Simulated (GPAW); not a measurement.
# Zr on a Y site in YAlSi: the Zr L₃ absorption edge, part 2 of 2

Aim: near-edge spectra at the defect, next to it and farther off in Zr on a Y site in YAlSi.

GPAW 26.7.0; X-ray absorption from dipole matrix elements to empty bands, plane-wave PAW PBE.

So far. Step 7 (Spectrum with XCH, Si atom 9): Main maxima below 24 eV (height): 4.9 eV (1.75), 7.3 eV (1.31) and 21.4 eV (0.82). A K edge sees empty p states on the absorber. Step 7 (Spectrum with XCH, Si atom 9): The total-energy difference is 1835.65 eV. The tabulated edge of the element is 1839 eV. The functional leaves an error of a few eV in such absolute values.

## Step 8: Spectrum with XCH, Si atom 11

The absorber has 2 Al at 2.66 Å, 2 Al at 2.66 Å, 2 Y at 2.91 Å and 3 Y at 3.03 Å (9-fold; 5.0 Å from the defect atom).

File xas.py:

```python
import numpy as np
from ase import Atoms
from ase.parallel import parprint, paropen
from gpaw import GPAW, PW, FermiDirac, Mixer, MixerDif, setup_paths
from gpaw.test import gen
setup_paths.insert(0, '.')
gen('Si', name='fch1s', xcname='PBE', corehole=(1, 0, 1), write_xml=True)
from gpaw.mpi import world
world.barrier()

atoms = Atoms('ZrY5Si6Al6',
    cell=[[-3.99476, 0, -5.7085],
     [-5.99214, -5.14915, 0],
     [-5.99214, 5.14915, 0]],
    scaled_positions=[[0.7507463, 0.7262991, 0.1068773],
     [0.7522612, 0.0557504, 0.4459348],
     [0.749212, 0.386963, 0.7775882],
     [0.2488193, 0.2783835, 0.888876],
     [0.2507531, 0.6112058, 0.2223538],
     [0.2525803, 0.9440906, 0.5546126],
     [0.7508894, 0.0125806, 0.8201661],
     [0.7532801, 0.3578411, 0.1480969],
     [0.7481949, 0.6848644, 0.4754073],
     [0.2607081, 0.9778807, 0.1814712],
     [0.2507729, 0.3166434, 0.5162642],
     [0.240756, 0.6511849, 0.8553044],
     [0.9996482, 0.9988102, 0.002018],
     [0.0011693, 0.332252, 0.3340184],
     [0.9975648, 0.6659989, 0.669105],
     [0.5038279, 0.1646338, 0.1667055],
     [0.5001407, 0.4992913, 0.5012219],
     [0.5019461, 0.8309353, 0.8342688]],
    magmoms=[0.5, 0.0, 0.0, 0.0, 0.0, 0.0, 0.0, 0.0, 0.0, 0.0, 0.0, 0.0, 0.0, 0.0, 0.0, 0.0, 0.0, 0.0],
    pbc=True)
atoms.calc = calc = GPAW(legacy_gpaw=True, mode=PW(400, force_complex_dtype=True), xc='PBE', setups={10: 'fch1s'},
    kpts={'size': (3, 2, 2), 'gamma': True}, occupations=FermiDirac(0.1),
    charge=-1, mixer=MixerDif(0.05, 8, 50), maxiter=150,
    convergence={'density': 0.0001, 'eigenstates': 1e-6}, txt='scf.txt')
energy = atoms.get_potential_energy() + calc.get_reference_energy()
ef = calc.get_fermi_level()
out = dict(energy=energy, fermi=ef, forces=atoms.get_forces().tolist(), magmoms=atoms.get_magnetic_moments().tolist())
parprint(f'all-electron energy {energy:.4f} eV, Fermi level {ef:.4f} eV')
ev = np.array([[calc.get_eigenvalues(k, s) for k in range(len(calc.get_ibz_k_points()))] for s in range(calc.get_number_of_spins())])
out['homo'], out['lumo'], out['counts'] = ev[ev < ef].max(), ev[ev > ef].min(), sorted(set((ev < ef).sum((0, 2)).tolist()))
out['filled'] = (ev[:, 0] < ef).sum(1).tolist()

from ase.units import Ha
from gpaw.xas import dipole_matrix_elements
nb = int(calc.get_number_of_electrons() / 2) + 195
top, nb = nb, nb + 8 + nb // 12
nscf = calc.fixed_density(kpts={'size': (4, 3, 3), 'gamma': True}, nbands=nb,
    convergence={'bands': top, 'eigenstates': 5e-3}, maxiter=60, txt='nscf.txt')
cell = atoms.cell.array
ops = [cell.T @ U.T @ np.linalg.inv(cell.T) for U in nscf.wfs.kd.symmetry.op_scc]
E = np.arange(-6, 28, 0.1)
fwhm = np.interp(E, [4, 25], [0.9, 3.5])
Y, X, zero, highest = 0, 0, 1e9, 1e9
for spin in range(nscf.get_number_of_spins()):
    wfs = nscf.wfs
    mine = wfs.bd.get_slice()  # this rank's bands
    A = dipole_matrix_elements(wfs.setups[10])
    eps = np.zeros((wfs.kd.nibzkpts, nb))
    d = np.zeros((3, A.shape[1], wfs.kd.nibzkpts, nb), complex)
    for kpt in wfs.kpt_u:
        if kpt.s == spin and 10 in kpt.P_ani:
            eps[kpt.k, mine] = kpt.eps_n * Ha
            d[:, :, kpt.k, mine] = (kpt.weight * wfs.nspins / 2) ** 0.5 * np.inner(A, kpt.P_ani[10])
    world.sum(eps)
    world.sum(d)
    T = np.einsum('amkn,bmkn->abkn', d, d.conj()).real
    T = sum(np.einsum('ai,ijkn,bj->abkn', R, T, R) for R in ops) / len(ops)
    empty = eps > ef
    zero, highest = min(zero, eps[empty].min()), min(highest, eps[:, top - 1].min())
    lines = [(eps, T, empty)] if spin == 0 else lines + [(eps, T, empty)]
for eps, T, empty in lines:
    f = np.einsum('aakn->akn', T).reshape(3, -1)
    x = eps.ravel() - zero
    w = np.interp(x, E, fwhm) / 2.35482
    g = np.exp(-0.5 * ((E[:, None] - x) / w) ** 2) / (w * (2 * np.pi) ** 0.5)
    Y = Y + (f * empty.ravel()) @ g.T
    X = X + (f * ~empty.ravel()) @ g.T
out.update(E=E.round(2).tolist(), xas=Y.tolist(), xes=X.tolist(), zero=zero, valid=highest - zero, nk=len(eps), nb=nb)
for i in range(0, len(E), 10):
    parprint(f'{E[i]:7.2f}', *(f'{v:10.3e}' for v in Y[:, i]))
import json
with paropen('out.json', 'w') as f:
    json.dump(out, f)
```

The run is started by

```console
$ OMP_NUM_THREADS=1 mpirun -n 4 gpaw python xas.py
```

Run time: 10 min. Hardware: 4 MPI ranks of Arm Neoverse V1, shared host; peak memory 1.1 GiB; 40 min of CPU time.

The Si K spectrum, Si atom 11, excited-electron core hole (neutral cell) (energy from the lowest empty level; intensity scaled to a mean of 1 over the first 20 eV):

| E (eV) | isotropic | ε ∥ x | ε ∥ y | ε ∥ z |
| --- | --- | --- | --- | --- |
| -2.0 | 0.00 | 0.00 | 0.00 | 0.00 |
| -1.0 | 0.00 | 0.01 | 0.00 | 0.00 |
| 0.0 | 0.43 | 0.73 | 0.34 | 0.23 |
| 1.0 | 0.62 | 0.75 | 0.43 | 0.67 |
| 2.0 | 0.71 | 0.91 | 0.50 | 0.71 |
| 3.0 | 1.09 | 1.15 | 1.12 | 1.00 |
| 4.0 | 1.52 | 1.36 | 1.28 | 1.93 |
| 5.0 | 1.70 | 1.71 | 1.72 | 1.67 |
| 6.0 | 1.31 | 1.07 | 1.57 | 1.30 |
| 7.0 | 1.27 | 1.20 | 1.23 | 1.39 |
| 8.0 | 1.29 | 1.33 | 1.35 | 1.20 |
| 9.0 | 1.19 | 1.13 | 1.36 | 1.07 |
| 10.0 | 1.03 | 1.05 | 1.10 | 0.93 |
| 11.0 | 1.03 | 1.17 | 0.98 | 0.94 |
| 12.0 | 0.93 | 1.15 | 0.80 | 0.85 |
| 13.0 | 0.86 | 1.10 | 0.65 | 0.83 |
| 14.0 | 0.81 | 0.99 | 0.62 | 0.82 |
| 15.0 | 0.77 | 0.88 | 0.63 | 0.78 |
| 16.0 | 0.76 | 0.84 | 0.67 | 0.79 |
| 17.0 | 0.76 | 0.81 | 0.70 | 0.78 |
| 18.0 | 0.77 | 0.75 | 0.75 | 0.81 |
| 19.0 | 0.81 | 0.71 | 0.85 | 0.87 |
| 20.0 | 0.85 | 0.74 | 0.89 | 0.91 |
| 21.0 | 0.87 | 0.75 | 0.90 | 0.94 |
| 22.0 | 0.87 | 0.72 | 0.94 | 0.96 |
| 23.0 | 0.87 | 0.70 | 0.98 | 0.91 |
| 24.0 | 0.84 | 0.72 | 0.98 | 0.83 |
| 25.0 | 0.80 | 0.73 | 0.94 | 0.75 |
| 26.0 | 0.77 | 0.71 | 0.89 | 0.69 |

Main maxima below 24 eV (height): 0.6 eV (0.69), 5.2 eV (1.72), 7.8 eV (1.29) and 22.2 eV (0.87). 

The total-energy difference is 1835.52 eV.

## Step 9: Site by site

| atom | surroundings | onset shift (eV) | energy of the highest intensity below 24 eV |
| --- | --- | --- | --- |
| 9 | 4 Al at 2.64 to 2.72 Å, 1 Zr at 2.87 Å, 3 Y at 2.92 to 3.01 Å and 1 Y at 3.09 Å (9-fold; 2.9 Å from the defect atom) | +0.00 | 4.9 |
| 11 | 2 Al at 2.66 Å, 2 Al at 2.66 Å, 2 Y at 2.91 Å and 3 Y at 3.03 Å (9-fold; 5.0 Å from the defect atom) | -0.13 | 5.2 |

On one energy scale, from the first site's zero:

| E (eV) | atom 9 | atom 11 |
| --- | --- | --- |
| -2.0 | 0.00 | 0.00 |
| -1.0 | 0.00 | 0.01 |
| 0.0 | 0.40 | 0.53 |
| 1.0 | 0.71 | 0.59 |
| 2.0 | 0.82 | 0.75 |
| 3.0 | 1.17 | 1.14 |
| 4.0 | 1.50 | 1.54 |
| 5.0 | 1.74 | 1.72 |
| 6.0 | 1.21 | 1.26 |
| 7.0 | 1.30 | 1.28 |
| 8.0 | 1.29 | 1.29 |
| 9.0 | 1.17 | 1.16 |
| 10.0 | 1.02 | 1.02 |
| 11.0 | 1.00 | 1.02 |
| 12.0 | 0.90 | 0.92 |
| 13.0 | 0.83 | 0.85 |
| 14.0 | 0.79 | 0.80 |
| 15.0 | 0.76 | 0.76 |
| 16.0 | 0.77 | 0.76 |
| 17.0 | 0.77 | 0.76 |
| 18.0 | 0.77 | 0.77 |
| 19.0 | 0.80 | 0.82 |
| 20.0 | 0.82 | 0.85 |
| 21.0 | 0.82 | 0.87 |
| 22.0 | 0.82 | 0.87 |
| 23.0 | 0.82 | 0.87 |
| 24.0 | 0.81 | 0.84 |
| 25.0 | 0.79 | 0.80 |
| 26.0 | 0.79 | 0.76 |

## Step 10: Outcome

```json
{"absorber and edge": "Zr L₃, atom 1 of the ground-state input (counted from 1)", "surroundings": "2 Si at 2.87 Å, 2 Si at 2.94 Å, 1 Si at 2.95 Å and 4 Al at 3.12 Å (9-fold; the defect atom itself)", "highest intensity below 24 eV": "1.0 eV above the zero, height 3.28"}
```

What this shows: The Zr L₃ edge of atom 1, with 2 Si at 2.87 Å, 2 Si at 2.94 Å, 1 Si at 2.95 Å and 4 Al at 3.12 Å (9-fold; the defect atom itself), has its highest intensity of the first 24 eV at 1.0 eV above the zero, 3.3 times the mean level of the first 20 eV (Gaussian full width 1.57 eV up to 4 eV, rising linearly to 3.5 eV at 25 eV). The Si K spectra of the 2 sites differ in shape by up to 5 % r.m.s. after the best shift, and their zeros spread over 0.13 eV. At the Zr L₃ edge of atom 1 polarisation matters most near 1.6 eV, where the curves differ by 0.5 on this scale. The hole lies in one spin channel, while the script sums the empty states of both and takes the lower zero; where the two channels are split, this blurs and shifts the curve. Only the L₃ part is meant: spin–orbit coupling of the core level isn't computed and the L₂ copy isn't added. The script folds with a Gaussian, whereas the core hole's own line is a Lorentzian, so the onset is too steep and the first peak too high. The starting moments shrank to 0.00 μB or less, so this is hardly a magnetic state. In so small a cell the defects form an ordered array, and no site is far from one. The mesh is coarse (0.29 Å⁻¹ between points), so small maxima may be mesh ripples. Lifetime broadening is put in by hand, and intensities beyond about 20 eV depend on it and on the partial waves; weight that the partial waves miss at high energy is lost.

[Logs are printed without paths, hosts, clocks, repeated set-up lines and the standing remarks that a program may print on its own settings, such as how far it seeks lower states.]

[Hosts, paths, dates, database ids (printed as entryN), source tags and the programs' standing remarks are cut or masked in the printed files.]

[Lists of maxima count a maximum above −3 eV only where it reaches 4 % of the highest in the window and stands out from its surroundings by 2 % of it (1.5 % where it reaches 55 %); shoulders and weaker maxima are passed over, and of the rest the first, up to two pre-edge ones and the few strongest are named.]
